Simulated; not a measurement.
# Charge state −1 of V_Ga-H in Ga2O3 (R-3c)

How does the lattice of Ga2O3 (R-3c) respond to V_Ga-H at charge −1, and which states lie at the filling edge? The model is a cell of 80 host atoms with 1 Ga taken out and 1 H put in.

Program: an electronic-structure code. Level of theory: plane-wave PAW DFT, PBEsol; relaxation and single points of a defect supercell at fixed charge in a uniform background. Results are calculated unless marked as measured.

### 1. Starting point

The cell holds 80 atoms: 31 Ga, 48 O and 1 H. Its edges and angles: a = 10.665 Å, b = 10.665 Å, c = 10.665 Å, α = 55.9°, β = 55.9°, γ = 55.9°. It derives from Ga2O3 (space group R-3c). Nearest the centre at fractional (0.572, 0.572, 0.572): H80 at 0.93 Å, O57 at 1.93 Å, O35 at 1.93 Å, O66 at 1.93 Å, O68 at 2.08 Å, O39 at 2.08 Å, O60 at 2.08 Å, Ga73 at 2.84 Å. The cell carries charge −1.

Structure file:

```xyz
80
Lattice="5.0010 2.8873 8.9658 -5.0010 2.8873 8.9658 0.0000 -5.7747 8.9658" Properties=species:S:1:pos:R:3 pbc="T T T"
Ga    0.0000    0.0000   11.5084
Ga    0.0000    0.0000    8.6647
Ga    0.0000    0.0000    1.9403
Ga    0.0000    0.0000    4.7840
O     0.7571    1.5760    5.6036
O     0.9863   -1.4437    5.6036
O    -1.7434   -0.1323    5.6036
O    -0.7571   -1.5760    7.8451
O     1.7434    0.1323    7.8451
O    -0.9863    1.4437    7.8451
Ga    0.0000   -2.8873   15.9913
Ga    0.0000   -2.8873   13.1476
Ga    0.0000   -2.8873    6.4232
Ga    0.0000   -2.8873    9.2670
O     0.7571   -1.3114   10.0866
O     0.9863   -4.3310   10.0866
O    -1.7434   -3.0197   10.0866
O    -0.7571   -4.4633   12.3280
O     1.7434   -2.7550   12.3280
O    -0.9863   -1.4437   12.3280
Ga   -2.5005    1.4437   15.9913
Ga   -2.5005    1.4437   13.1476
Ga   -2.5005    1.4437    6.4232
Ga   -2.5005    1.4437    9.2670
O    -1.7434    3.0197   10.0866
O    -1.5142    0.0000   10.0866
O    -4.2439    1.3114   10.0866
O    -3.2576   -0.1323   12.3280
O    -0.7571    1.5760   12.3280
O    -3.4868    2.8873   12.3280
Ga   -2.5005   -1.4437   20.4742
Ga   -2.5005   -1.4437   17.6305
Ga   -2.5005   -1.4437   10.9061
Ga   -2.5005   -1.4437   13.7499
O    -1.7434    0.1323   14.5695
O    -1.5142   -2.8873   14.5695
O    -4.2439   -1.5760   14.5695
O    -3.2576   -3.0197   16.8109
O    -0.7571   -1.3114   16.8109
O    -3.4868    0.0000   16.8109
Ga    2.5005    1.4437   15.9913
Ga    2.5005    1.4437   13.1476
Ga    2.5005    1.4437    6.4232
Ga    2.5005    1.4437    9.2670
O     3.2576    3.0197   10.0866
O     3.4868    0.0000   10.0866
O     0.7571    1.3114   10.0866
O     1.7434   -0.1323   12.3280
O     4.2439    1.5760   12.3280
O     1.5142    2.8873   12.3280
Ga    2.5005   -1.4437   20.4742
Ga    2.5005   -1.4437   17.6305
Ga    2.5005   -1.4437   10.9061
Ga    2.5005   -1.4437   13.7499
O     3.2576    0.1323   14.5695
O     3.4868   -2.8873   14.5695
O     0.7571   -1.5760   14.5695
O     1.7434   -3.0197   16.8109
O     4.2439   -1.3114   16.8109
O     1.5142    0.0000   16.8109
Ga    0.0000    2.8873   20.4742
Ga    0.0000    2.8873   17.6305
Ga    0.0000    2.8873   10.9061
Ga    0.0000    2.8873   13.7499
O     0.7571    4.4633   14.5695
O     0.9863    1.4437   14.5695
O    -1.7434    2.7550   14.5695
O    -0.7571    1.3114   16.8109
O     1.7434    3.0197   16.8109
O    -0.9863    4.3310   16.8109
Ga    0.0000    0.0000   24.9572
Ga    0.0000    0.0000   22.1134
Ga    0.0000    0.0000   18.2328
O     0.7571    1.5760   19.0524
O     0.9863   -1.4437   19.0524
O    -1.7434   -0.1323   19.0524
O    -0.7571   -1.5760   21.2938
O     1.7434    0.1323   21.2938
O    -0.9863    1.4437   21.2938
H    -0.8395    0.0629   14.9952
```

Known beforehand: the electronic dielectric constant, (4.48, 4.48, 4.34), and the static one, (13.08, 13.08, 18.82), from a response run on this crystal (DFPT, PBEsol) at that run's own cell.

The cell's shortest repeat is 10.0 Å.

Spin is on, and the cell's moment is fixed at 1 μB.

### 2. Relaxing the atoms, PBEsol

Each atom starts 0.05 Å or so off its site in a random direction. Forces are taken at one point at (¼, ¼, ¼). The cell holds 1 electron more than the neutral one, with a uniform background that keeps it neutral on the whole. The electron count is odd, so at least one spin is unpaired; this run locks the moment at 1 μB.

Input file qm1_M1.relax/input.yaml:

```yaml
crystal:
  lattice:
    - [2.50051634, 1.4436738, 4.48291352]
    - [-2.50051634, 1.4436738, 4.48291352]
    - [0.0, -2.88734754, 4.48291354]
  atoms:
    - { symbol: Ga, position: [0.85572467, 0.85572467, 0.85572467] }
    - { symbol: Ga, position: [0.64427533, 0.64427533, 0.64427533] }
    - { symbol: Ga, position: [0.14427533, 0.14427533, 0.14427533] }
    - { symbol: Ga, position: [0.35572467, 0.35572467, 0.35572467] }
    - { symbol: O, position: [0.75, 0.4472156, 0.0527844] }
    - { symbol: O, position: [0.4472156, 0.0527844, 0.75] }
    - { symbol: O, position: [0.0527844, 0.75, 0.4472156] }
    - { symbol: O, position: [0.25, 0.5527844, 0.9472156] }
    - { symbol: O, position: [0.9472156, 0.25, 0.5527844] }
    - { symbol: O, position: [0.5527844, 0.9472156, 0.25] }
  supercell: [2, 2, 2]
  defects:
    - { vacancy: 72 }
    - { interstitial: { symbol: H, position: [0.477196, 0.645057, 0.550226] } }
total_charge: -1
basis:
  ecutwfc: 420
  xc_grid: 2
hamiltonian:
  xc: pbesol
  pseudopotentials: { kind: paw, paw: { folder: soft_1 }, xc_functional: pbe }
kpoints:
  mp_grid: { grid: [1, 1, 1], shift: [0.25, 0.25, 0.25] }
magnetization:
  spin_polarized: true
  initial_magnetization: 1
  spin_locking: { lock_magnetization: hard }
scf:
  occupations: { method: fixed }
  max_iter: 80
output:
  forces: true
  charged_corrections:
    epsilon: [4.48, 4.48, 4.34]
    static_epsilon: [13.08, 13.08, 18.82]
    defect_position: [0.572138, 0.572138, 0.572138]
relax:
  f_tol: 0.02
  max_steps: 80
  random_displacement: { amplitude: 0.05, seed: 122 }
checkpoint:
  write: "../qm1_M1.relax.run"
  compress: false
  write_wavefunctions: true
  write_every: 100000
```

Command:

```console
> dft run input.yaml --threads 4 --pin off --max-ram 15073MiB --backend cpu --events-out ev --progress --plain --runs-dir out
```

Numbers of over 12 decimals in the logs are rounded to 6 here.

What it wrote:

```text
[... repeated set-up lines and file paths are left out, and long positions are rounded to six places ...]
Engine: dft, aarch64-unknown-linux-gnu
Pseudopotentials: kind: paw
Pseudopotential: Ga, paw, valence charge 13, recommended cutoff 420 eV (normal), soft_1/Ga.paw
Pseudopotential: O, paw, valence charge 6, recommended cutoff 420 eV (normal), soft_1/O.paw
Pseudopotential: H, paw, valence charge 1, recommended cutoff 420 eV (normal), soft_1/H.paw
Functional definition: PBEsol
  exchange = pbesol_x
  correlation = pbesol_c
Crystal: 80 atoms, lattice volume = 776.784 Å³
Basis set: ecut = 420 eV, 15215 PW (Γ), exchange–correlation on 144×144×144 points (8 copies of the dense FFT grid, shifted against one another)
Bands: 427, of which v1, the nominal top of the filled ones, is band 347 counted from 1 (346 counted from 0)
Symmetry: 1 space group operations
k-points: 1
Non-local potential: Ga, projectors of the file, l = 0: 2, l = 1: 2, l = 2: 3, l = 3: 1
Non-local potential: O, projectors of the file, l = 0: 2, l = 1: 2, l = 2: 1
Non-local potential: H, projectors of the file, l = 0: 2, l = 1: 1
PAW form: soft (Blöchl's): semilocal exchange-correlation on the pseudo side does not see the compensation charge
PAW frozen core: Ga, regenerated for the run's functional, and the local potential with it (the file was generated under x = pbe(κ = 0.804, μ = 0.219515), c = pbe(β = 0.066725))
PAW frozen core: O, regenerated for the run's functional, and the local potential with it (the file was generated under x = pbe(κ = 0.804, μ = 0.219515), c = pbe(β = 0.066725))
PAW one-centre angular grid: Ga, 590 points (default); XC on 64 Gauss nodes
PAW one-centre angular grid: O, 110 points (default); XC on 64 Gauss nodes
PAW one-centre angular grid: H, 110 points (default); XC on 64 Gauss nodes
Initial density: superposition of atomic densities (chi_scale 0.1, normalization cell, long waves kept (reshape's long-wave potential 0.37 eV rms))
Starting moments: Σ|m| = 1 μB on 80 of 80 sites
Initial wavefunctions: pseudopotential atomic-orbital guess
Functional: x = pbesol(κ = 0.804, μ = 0.123457), c = pbesol(β = 0.046)
SCF iter   1: F=—  HF=-143003.371648 eV  |F-HF|=—  |Δ(HF+E_count)|=         —  Δρ=5.99e-2 (↑5.67e-2 ↓5.99e-2)  dr2=4.58e1  dr2_m=3.29e-1  M=1.000 μB ∫|m|=1.057 μB  β_m=0.30  ethr=3.10e-3  ⟨swp⟩=4.0  Hψ=2346  notcnv=0  defer=150
preconditioner: auto → Resta (q_TF=auto, 2.677 Å⁻¹)  ε∞=4.5  [insulator: Δε(μ)=0.113 eV  Ē_g=18.861 eV  n_scr=264 (ndim 8)  ℏωp=35.1 eV  f_vac=0.000  ε∞_Penn≈4.5]
spin=Collinear: Resta preconditioning applied to the charge; magnetization (m = ρ↑ − ρ↓) channel mixes plain (no charge-response kernel on spin).
SCF iter   2: F=—  HF=-142995.986374 eV  |F-HF|=—  |Δ(HF+E_count)|=    7.39e0  Δρ=4.34e-2 (↑3.84e-2 ↓4.34e-2)  dr2=2.38e1  dr2_m=5.90e-1  M=1.000 μB ∫|m|=1.074 μB  β_m=0.56  ethr=3.10e-3  ⟨swp⟩=3.0  Hψ=1525  notcnv=0  defer=157
SCF iter   3: F=—  HF=-142992.675410 eV  |F-HF|=—  |Δ(HF+E_count)|=    3.31e0  Δρ=3.55e-2 (↑1.89e-2 ↓3.55e-2)  dr2=1.90e1  dr2_m=8.98e-1  M=1.000 μB ∫|m|=1.149 μB  β_m=0.52  ethr=3.10e-3  ⟨swp⟩=3.0  Hψ=1409  notcnv=0  defer=157
SCF iter   4: F=—  HF=-142989.193126 eV  |F-HF|=—  |Δ(HF+E_count)|=    3.48e0  Δρ=2.15e-2 (↑4.62e-3 ↓2.15e-2)  dr2=5.29e0  dr2_m=6.83e-1  M=1.000 μB ∫|m|=1.161 μB  β_m=0.54  ethr=2.74e-3  ⟨swp⟩=2.0  Hψ=1239  notcnv=0  defer=157
SCF iter   5: F=—  HF=-142988.953980 eV  |F-HF|=—  |Δ(HF+E_count)|=   2.39e-1  Δρ=2.08e-2 (↑4.20e-3 ↓2.08e-2)  dr2=5.21e0  dr2_m=6.65e-1  M=1.000 μB ∫|m|=1.166 μB  β_m=0.47  ethr=7.64e-4  ⟨swp⟩=2.0  Hψ=1532  notcnv=0  defer=157
SCF iter   6: F=—  HF=-142988.600300 eV  |F-HF|=—  |Δ(HF+E_count)|=   3.54e-1  Δρ=1.02e-2 (↑2.26e-3 ↓1.02e-2)  dr2=9.83e-1  dr2_m=2.09e-1  M=1.000 μB ∫|m|=1.138 μB  β_m=0.73  ethr=7.51e-4  ⟨swp⟩=2.0  Hψ=1308  notcnv=0  defer=157
SCF iter   7: F=—  HF=-142988.822928 eV  |F-HF|=—  |Δ(HF+E_count)|=   2.23e-1  Δρ=1.87e-2 (↑2.93e-3 ↓1.87e-2)  dr2=3.66e0  dr2_m=5.42e-1  M=1.000 μB ∫|m|=1.156 μB  β_m=0.54  ethr=1.42e-4  ⟨swp⟩=3.0  Hψ=1549  notcnv=0  defer=153  recentre
SCF iter   8: F=—  HF=-142988.606056 eV  |F-HF|=—  |Δ(HF+E_count)|=   2.17e-1  Δρ=7.42e-3 (↑1.23e-3 ↓7.42e-3)  dr2=5.87e-1  dr2_m=9.89e-2  M=1.000 μB ∫|m|=1.130 μB  β_m=0.50  ethr=1.42e-4  ⟨swp⟩=3.0  Hψ=1320  notcnv=0  defer=157
SCF iter   9: F=—  HF=-142988.595474 eV  |F-HF|=—  |Δ(HF+E_count)|=   1.06e-2  Δρ=1.08e-2 (↑4.34e-4 ↓1.08e-2)  dr2=1.10e0  dr2_m=2.04e-1  M=1.000 μB ∫|m|=1.129 μB  β_m=0.75  ethr=8.47e-5  ⟨swp⟩=2.0  Hψ=1239  notcnv=0  defer=157
SCF iter  10: F=—  HF=-142988.598489 eV  |F-HF|=—  |Δ(HF+E_count)|=   3.02e-3  Δρ=7.65e-3 (↑5.36e-4 ↓7.65e-3)  dr2=6.37e-1  dr2_m=1.01e-1  M=1.000 μB ∫|m|=1.138 μB  β_m=0.56  ethr=8.47e-5  ⟨swp⟩=2.0  Hψ=1012  notcnv=0  defer=150
SCF iter  11: F=—  HF=-142988.583462 eV  |F-HF|=—  |Δ(HF+E_count)|=   1.50e-2  Δρ=1.76e-3 (↑3.88e-4 ↓1.76e-3)  dr2=3.69e-2  dr2_m=4.83e-3  M=1.000 μB ∫|m|=1.119 μB  β_m=0.56  ethr=8.47e-5  ⟨swp⟩=1.5  Hψ=707  notcnv=0  defer=149
SCF iter  12: F=—  HF=-142988.581587 eV  |F-HF|=—  |Δ(HF+E_count)|=   1.88e-3  Δρ=2.40e-3 (↑3.54e-4 ↓2.40e-3)  dr2=5.99e-2  dr2_m=9.91e-3  M=1.000 μB ∫|m|=1.119 μB  β_m=0.56  ethr=5.32e-6  ⟨swp⟩=2.0  Hψ=1317  notcnv=0  defer=157
SCF iter  13: F=—  HF=-142988.580453 eV  |F-HF|=—  |Δ(HF+E_count)|=   1.13e-3  Δρ=1.12e-3 (↑1.20e-4 ↓1.12e-3)  dr2=1.30e-2  dr2_m=2.27e-3  M=1.000 μB ∫|m|=1.120 μB  β_m=0.54  ethr=5.32e-6  ⟨swp⟩=2.0  Hψ=1018  notcnv=0  defer=155
SCF iter  14: F=—  HF=-142988.580361 eV  |F-HF|=—  |Δ(HF+E_count)|=   9.25e-5  Δρ=8.52e-4 (↑7.80e-5 ↓8.52e-4)  dr2=7.45e-3  dr2_m=1.20e-3  M=1.000 μB ∫|m|=1.120 μB  β_m=0.42  ethr=1.87e-6  ⟨swp⟩=2.0  Hψ=1014  notcnv=0  defer=149
SCF iter  15: F=—  HF=-142988.579260 eV  |F-HF|=—  |Δ(HF+E_count)|=   1.10e-3  Δρ=2.98e-4 (↑4.41e-5 ↓2.98e-4)  dr2=1.00e-3  dr2_m=1.49e-4  M=1.000 μB ∫|m|=1.119 μB  β_m=0.34  ethr=1.08e-6  ⟨swp⟩=2.0  Hψ=1155  notcnv=0  defer=149
SCF iter  16: F=—  HF=-142988.579225 eV  |F-HF|=—  |Δ(HF+E_count)|=   3.51e-5  Δρ=3.12e-4 (↑2.48e-5 ↓3.12e-4)  dr2=9.30e-4  dr2_m=1.78e-4  M=1.000 μB ∫|m|=1.119 μB  β_m=0.42  ethr=1.45e-7  ⟨swp⟩=2.0  Hψ=1018  notcnv=0  defer=149
SCF iter  17: F=—  HF=-142988.579222 eV  |F-HF|=—  |Δ(HF+E_count)|=   2.65e-6  Δρ=1.13e-4 (↑1.41e-5 ↓1.13e-4)  dr2=1.29e-4  dr2_m=2.31e-5  M=1.000 μB ∫|m|=1.119 μB  β_m=0.51  ethr=1.34e-7  ⟨swp⟩=1.5  Hψ=707  notcnv=0  defer=149
SCF iter  18: F=—  HF=-142988.579223 eV  |F-HF|=—  |Δ(HF+E_count)|=   9.63e-7  Δρ=3.57e-5 (↑7.29e-6 ↓3.57e-5)  dr2=1.29e-5  dr2_m=2.13e-6  M=1.000 μB ∫|m|=1.119 μB  β_m=0.55  ethr=1.86e-8  ⟨swp⟩=1.5  Hψ=707  notcnv=0  defer=149
[...]
SCF iter   7: F=—  HF=-142990.958504 eV  |F-HF|=—  |Δ(HF+E_count)|=   3.89e-7  Δρ=2.48e-5 (↑6.51e-6 ↓2.48e-5)  dr2=8.26e-6  dr2_m=8.89e-7  M=1.000 μB ∫|m|=1.125 μB  β_m=0.39  ethr=2.25e-9  ⟨swp⟩=2.0  Hψ=1306  notcnv=0  defer=150
SCF iter   8: F=—  HF=-142990.958504 eV  |F-HF|=—  |Δ(HF+E_count)|=   2.70e-7  Δρ=8.97e-6 (↑3.19e-6 ↓8.97e-6)  dr2=1.15e-6  dr2_m=1.12e-7  M=1.000 μB ∫|m|=1.125 μB  β_m=0.38  ethr=1.19e-9  ⟨swp⟩=2.0  Hψ=708  notcnv=0  defer=150
SCF iter   9: F=—  HF=-142990.958503 eV  |F-HF|=—  |Δ(HF+E_count)|=   9.84e-8  Δρ=2.91e-6 (↑1.57e-6 ↓2.91e-6)  dr2=1.49e-7  dr2_m=1.34e-8  M=1.000 μB ∫|m|=1.125 μB  β_m=0.57  ethr=1.65e-10  ⟨swp⟩=2.0  Hψ=783  notcnv=0  defer=150
iter 10 did not close the SCF: its close was put off for a magnetic moment that had not settled (scf_convergence_deferred on its scf_iter line)
SCF iter  10: F=-142990.958503 eV  HF=-142990.958503 eV  |F-HF|=7.25e-9  |Δ(HF+E_count)|=   3.95e-8  Δρ=1.38e-6 (↑9.14e-7 ↓1.38e-6)  dr2=3.55e-8  dr2_m=1.93e-9  M=1.000 μB ∫|m|=1.125 μB  β_m=0.59  ethr=1.44e-11  ⟨swp⟩=3.0  Hψ=2164  notcnv=0
iter 11 did not close the SCF: its close was put off for a magnetic moment that had not settled (scf_convergence_deferred on its scf_iter line)
SCF iter  11: F=-142990.958503 eV  HF=-142990.958504 eV  |F-HF|=2.73e-8  |Δ(HF+E_count)|=   1.02e-8  Δρ=1.61e-6 (↑3.39e-7 ↓1.61e-6)  dr2=3.42e-8  dr2_m=3.62e-9  M=1.000 μB ∫|m|=1.125 μB  β_m=0.47  ethr=5.12e-12  ⟨swp⟩=1.0  Hψ=2213  notcnv=0
iter 12 did not close the SCF: its close was put off for a magnetic moment that had not settled (scf_convergence_deferred on its scf_iter line)
SCF iter  12: F=-142990.958503 eV  HF=-142990.958504 eV  |F-HF|=2.48e-8  |Δ(HF+E_count)|=  2.91e-10  Δρ=1.61e-6 (↑2.61e-7 ↓1.61e-6)  dr2=2.99e-8  dr2_m=4.00e-9  M=1.000 μB ∫|m|=1.125 μB  β_m=0.35  ethr=4.93e-12  ⟨swp⟩=1.0  Hψ=2172  notcnv=0
iter 13 did not close the SCF: its close was put off for a magnetic moment that had not settled (scf_convergence_deferred on its scf_iter line)
SCF iter  13: F=-142990.958504 eV  HF=-142990.958504 eV  |F-HF|=5.53e-9  |Δ(HF+E_count)|=   1.19e-9  Δρ=7.89e-7 (↑1.59e-7 ↓7.89e-7)  dr2=7.23e-9  dr2_m=9.81e-10  M=1.000 μB ∫|m|=1.125 μB  β_m=0.41  ethr=4.32e-12  ⟨swp⟩=1.0  Hψ=1568  notcnv=0
SCF iter  14: F=-142990.958504 eV  HF=-142990.958504 eV  |F-HF|=4.66e-10  |Δ(HF+E_count)|=  2.33e-10  Δρ=2.77e-7 (↑1.05e-7 ↓2.77e-7)  dr2=1.01e-9  dr2_m=1.11e-10  M=1.000 μB ∫|m|=1.125 μB  ethr=1.04e-12  ⟨swp⟩=1.0  Hψ=1591  notcnv=0
SCF 8 converged in 14 iterations: F = -142990.958504 eV  dr2 = 1.01e-9
relax step   8: F+E_penalty+E_count = -142990.95850351 eV  Δ(F+E_penalty+E_count) = -4.075e-4 eV  max|allowed force component| = 1.566e-2 eV/Å  Δτ_max = 0.0124 Å  (14 SCF iters, accepted)
NSCF: frozen V_eff on 1 k-points
the band table was solved once a step of the walk had ended and its energy, with any forces and stress, was formed, with the checks that follow a solve (3244 applications of the Hamiltonian). They found nothing against the state; [...]
SCF converged after 14 iterations
Stability checked in part: among states of this total moment the steps that led to this state did not find it unstable. No probe was made; neither looks for a lower state of another moment (fixed_total_moment; see scf.lower_state_search)
Magnetization: 1.0000 μB (347.0000 up, 346.0000 down)
Absolute magnetization: 1.1241 μB (∫|ρ↑−ρ↓|, with the PAW one-centre terms)
Spin contamination: 0.0017 ħ² per cell (⟨S²⟩ above its minimum at these occupations)
Per-site moments (μB) at R_I (Å): [(-5.626136203526581e-5, 0.795120), (5.737681406834523e-5, 0.793309), (9.702721361528973e-6, 0.794094), [... 77 left out ...]
Free energy (F): -142990.958504 eV
Harris-Foulkes:  -142990.958504 eV  (|F-HF|=4.66e-10)
Internal energy: -142990.958504 eV  (E = F + TS)
E sigma→0 (E₀):  -142990.958504 eV
Fermi energy:    8.836288 (↑ 8.720443, ↓ 8.836288) eV
--- Per-component energies (eV) ---
  E_band       = -253.435119
  E_kinetic    = 11615.572146
  E_local      = -51764.711671  (includes V_loc(G=0)·N_el)
  E_nonlocal   = -120.030676
  E_hartree    = 30675.580291
  E_xc         = -5321.740335
  E_vxc        = -6080.074981  (∫ρ·V_xc dr)
  E_paw        = -68372.599021  (= ΣΔE_a)
  E_vpaw       = -15255.381143  (= ΣTr[D̂ρ^β])
  E_aug_tail   = 0.030765  (compensation charges beyond the density's cutoff)
  E_ewald      = -59731.506174
  E_core_change = 28.446172  (= ΣΔE_core)
  E_smearing   = -0.000000  (= −TS)
  E_closure    = 0.000000  (closes the sum)
  E_deformation_potential = -18.188099  (in the stress; not in F)
  Σ components = -142990.958504   (vs F -142990.958504, Δ=0.00e0)
--- Forces (eV/Å), atoms counted from 1 ---
  atom   1  Ga    -0.00165175    -0.00002564    -0.00571093
  atom   2  Ga     0.00322388    -0.00045076     0.00112645
  [... 8 atoms left out ...]
  atom  11  Ga     0.00921927    -0.00679219    -0.00314629
  [... 23 atoms left out ...]
  atom  35  O     -0.01298643     0.01200687    -0.01073438
  [... 3 atoms left out ...]
  atom  39  O     -0.00362192    -0.00021038     0.01128591
  [... 1 atom left out ...]
  atom  41  Ga    -0.00083602     0.00289524     0.00945771
  [... 15 atoms left out ...]
  atom  57  O      0.00194398    -0.00137303    -0.00314348
  [... 2 atoms left out ...]
  atom  60  O      0.00223518     0.00254960    -0.00105938
  [... 5 atoms left out ...]
  atom  66  O      0.00077751     0.00376889    -0.00201669
  [... 1 atom left out ...]
  atom  68  O      0.00410854     0.00137216     0.00649974
  [... 4 atoms left out ...]
  atom  73  Ga     0.00310695    -0.00086720     0.00087853
  [... 6 atoms left out ...]
  atom  80  H      0.00699725     0.01566211     0.00550675
  max |Σ_I F_I| component: 9.27e-6 eV/Å
--- Charged-cell corrections in eV (Makov–Payne, q = -1.000 e, ε = [13.080, 13.080, 18.820]) ---
  F (periodic)     = -142990.958504  (uncorrected; the corrections below are reported, never added to it)
  E_corr1          = +0.153049  (monopole, q²α_M/2ε̄L, of the cell on which ε is isotropic)
  F Makov-Payne    = -142990.805454  (F + E_corr1; no measured alignment; for a localised charge, not one spread in a band: unchecked)
  no potential alignment in this run, which stands beside a crystal: run the host's input off dft write-host-input, and read the two finished runs by dft place-levels (neither reads a slab, a wire or a sheet, whose cell leaves a vacuum)
--- Band table (eV) ---
  k-point 0 ↑: bands = ["-10.3322", "-10.0161", "-9.6837", "-9.4367", [... 419 left out ...] "20.4140", "20.4916", "20.5667", "20.6704"]
  k-point 0 ↓: bands = ["-10.3225", "-10.0098", "-9.6663", "-9.4265", [... 419 left out ...] "20.4206", "20.4969", "20.5751", "20.6773"]
--- Relaxed structure (8 steps of the walk, 8 accepted, 0 SCFs on fresh bases) ---
  F+E_penalty+E_count = -142990.95850351 eV   max|allowed force component| = 1.566e-2 eV/Å
  atoms:
    - { symbol: Ga, position: [0.427022, 0.427626, 0.427982] }
    - { symbol: Ga, position: [0.318698, 0.323313, 0.320399] }
    [... 8 atoms left out ...]
    - { symbol: Ga, position: [0.433225, 0.436676, 0.912959] }
    [... 23 atoms left out ...]
    - { symbol: O, position: [0.370895, 0.723244, 0.530717] }
    [... 3 atoms left out ...]
    - { symbol: O, position: [0.467524, 0.632454, 0.786288] }
    [... 1 atom left out ...]
    - { symbol: Ga, position: [0.910373, 0.434513, 0.436878] }
    [... 15 atoms left out ...]
    - { symbol: O, position: [0.519034, 0.367552, 0.733313] }
    [... 2 atoms left out ...]
    - { symbol: O, position: [0.786803, 0.469205, 0.632115] }
    [... 5 atoms left out ...]
    - { symbol: O, position: [0.733198, 0.520985, 0.364881] }
    [... 1 atom left out ...]
    - { symbol: O, position: [0.630197, 0.787561, 0.467675] }
    [... 4 atoms left out ...]
    - { symbol: Ga, position: [0.670209, 0.671598, 0.671320] }
    [... 6 atoms left out ...]
    - { symbol: H, position: [0.465850, 0.622682, 0.547665] }
```

Elapsed: 9 min, on 4 threads of Arm Neoverse V1, shared host; peak memory 3.9 GiB.

Step by step:

| step | energy less that of the first step (eV) | largest force component (eV/Å) |
| --- | --- | --- |
| 1 | 0.0000 | 2.3455 |
| 2 | -1.5352 | 1.3961 |
| 3 | -1.9392 | 7.1585 |
| 4 | -2.3426 | 0.8884 |
| 5 | -2.3688 | 0.1417 |
| 6 | -2.3750 | 0.0917 |
| 7 | -2.3789 | 0.0326 |
| 8 | -2.3793 | 0.0157 |

The atoms that moved most (Å, from the sites as typed, ahead of the random displacement, the mean shift of all atoms taken out):

```csv
atom,dx,dy,dz,length
H80,0.060,-0.081,-0.323,0.338
Ga73,-0.002,-0.001,-0.181,0.181
O60,0.079,-0.023,0.120,0.146
Ga41,-0.116,-0.082,-0.014,0.142
O39,-0.063,-0.052,0.104,0.132
O68,-0.025,0.083,0.096,0.129
Ga11,-0.012,0.128,-0.004,0.129
O66,0.080,0.072,-0.051,0.119
```

The largest force component ends at 0.0157 eV/Å, within the tolerance of 0.02 eV/Å. The energy fell by 2.38 eV, counted from the randomly displaced start.

The atoms nearest to the centre after the run:

```csv
atom,distance (Å)
H80,1.064
O35,1.946
O57,2.032
O66,2.045
O68,2.204
O39,2.205
O60,2.212
Ga73,2.660
```

Neighbours of the added atoms: H80: O35 0.99, O57 2.27, O66 2.40 Å.

[end of part 1 of 2]

[Logs are printed without paths, hosts, clocks, repeated set-up lines and the standing remarks that a program may print on its own settings, such as how far it seeks lower states.]

[Hosts, paths, dates, database ids (printed as entryN), source tags and the programs' standing remarks are cut or masked in the printed files.]

[A defect's name tells the site on which it was built; relaxed atoms can leave that site.]

[For some hosts the program warned that the k-mesh of the response run may be too coarse for force constants and the static dielectric constant; such warnings are not shown here.]
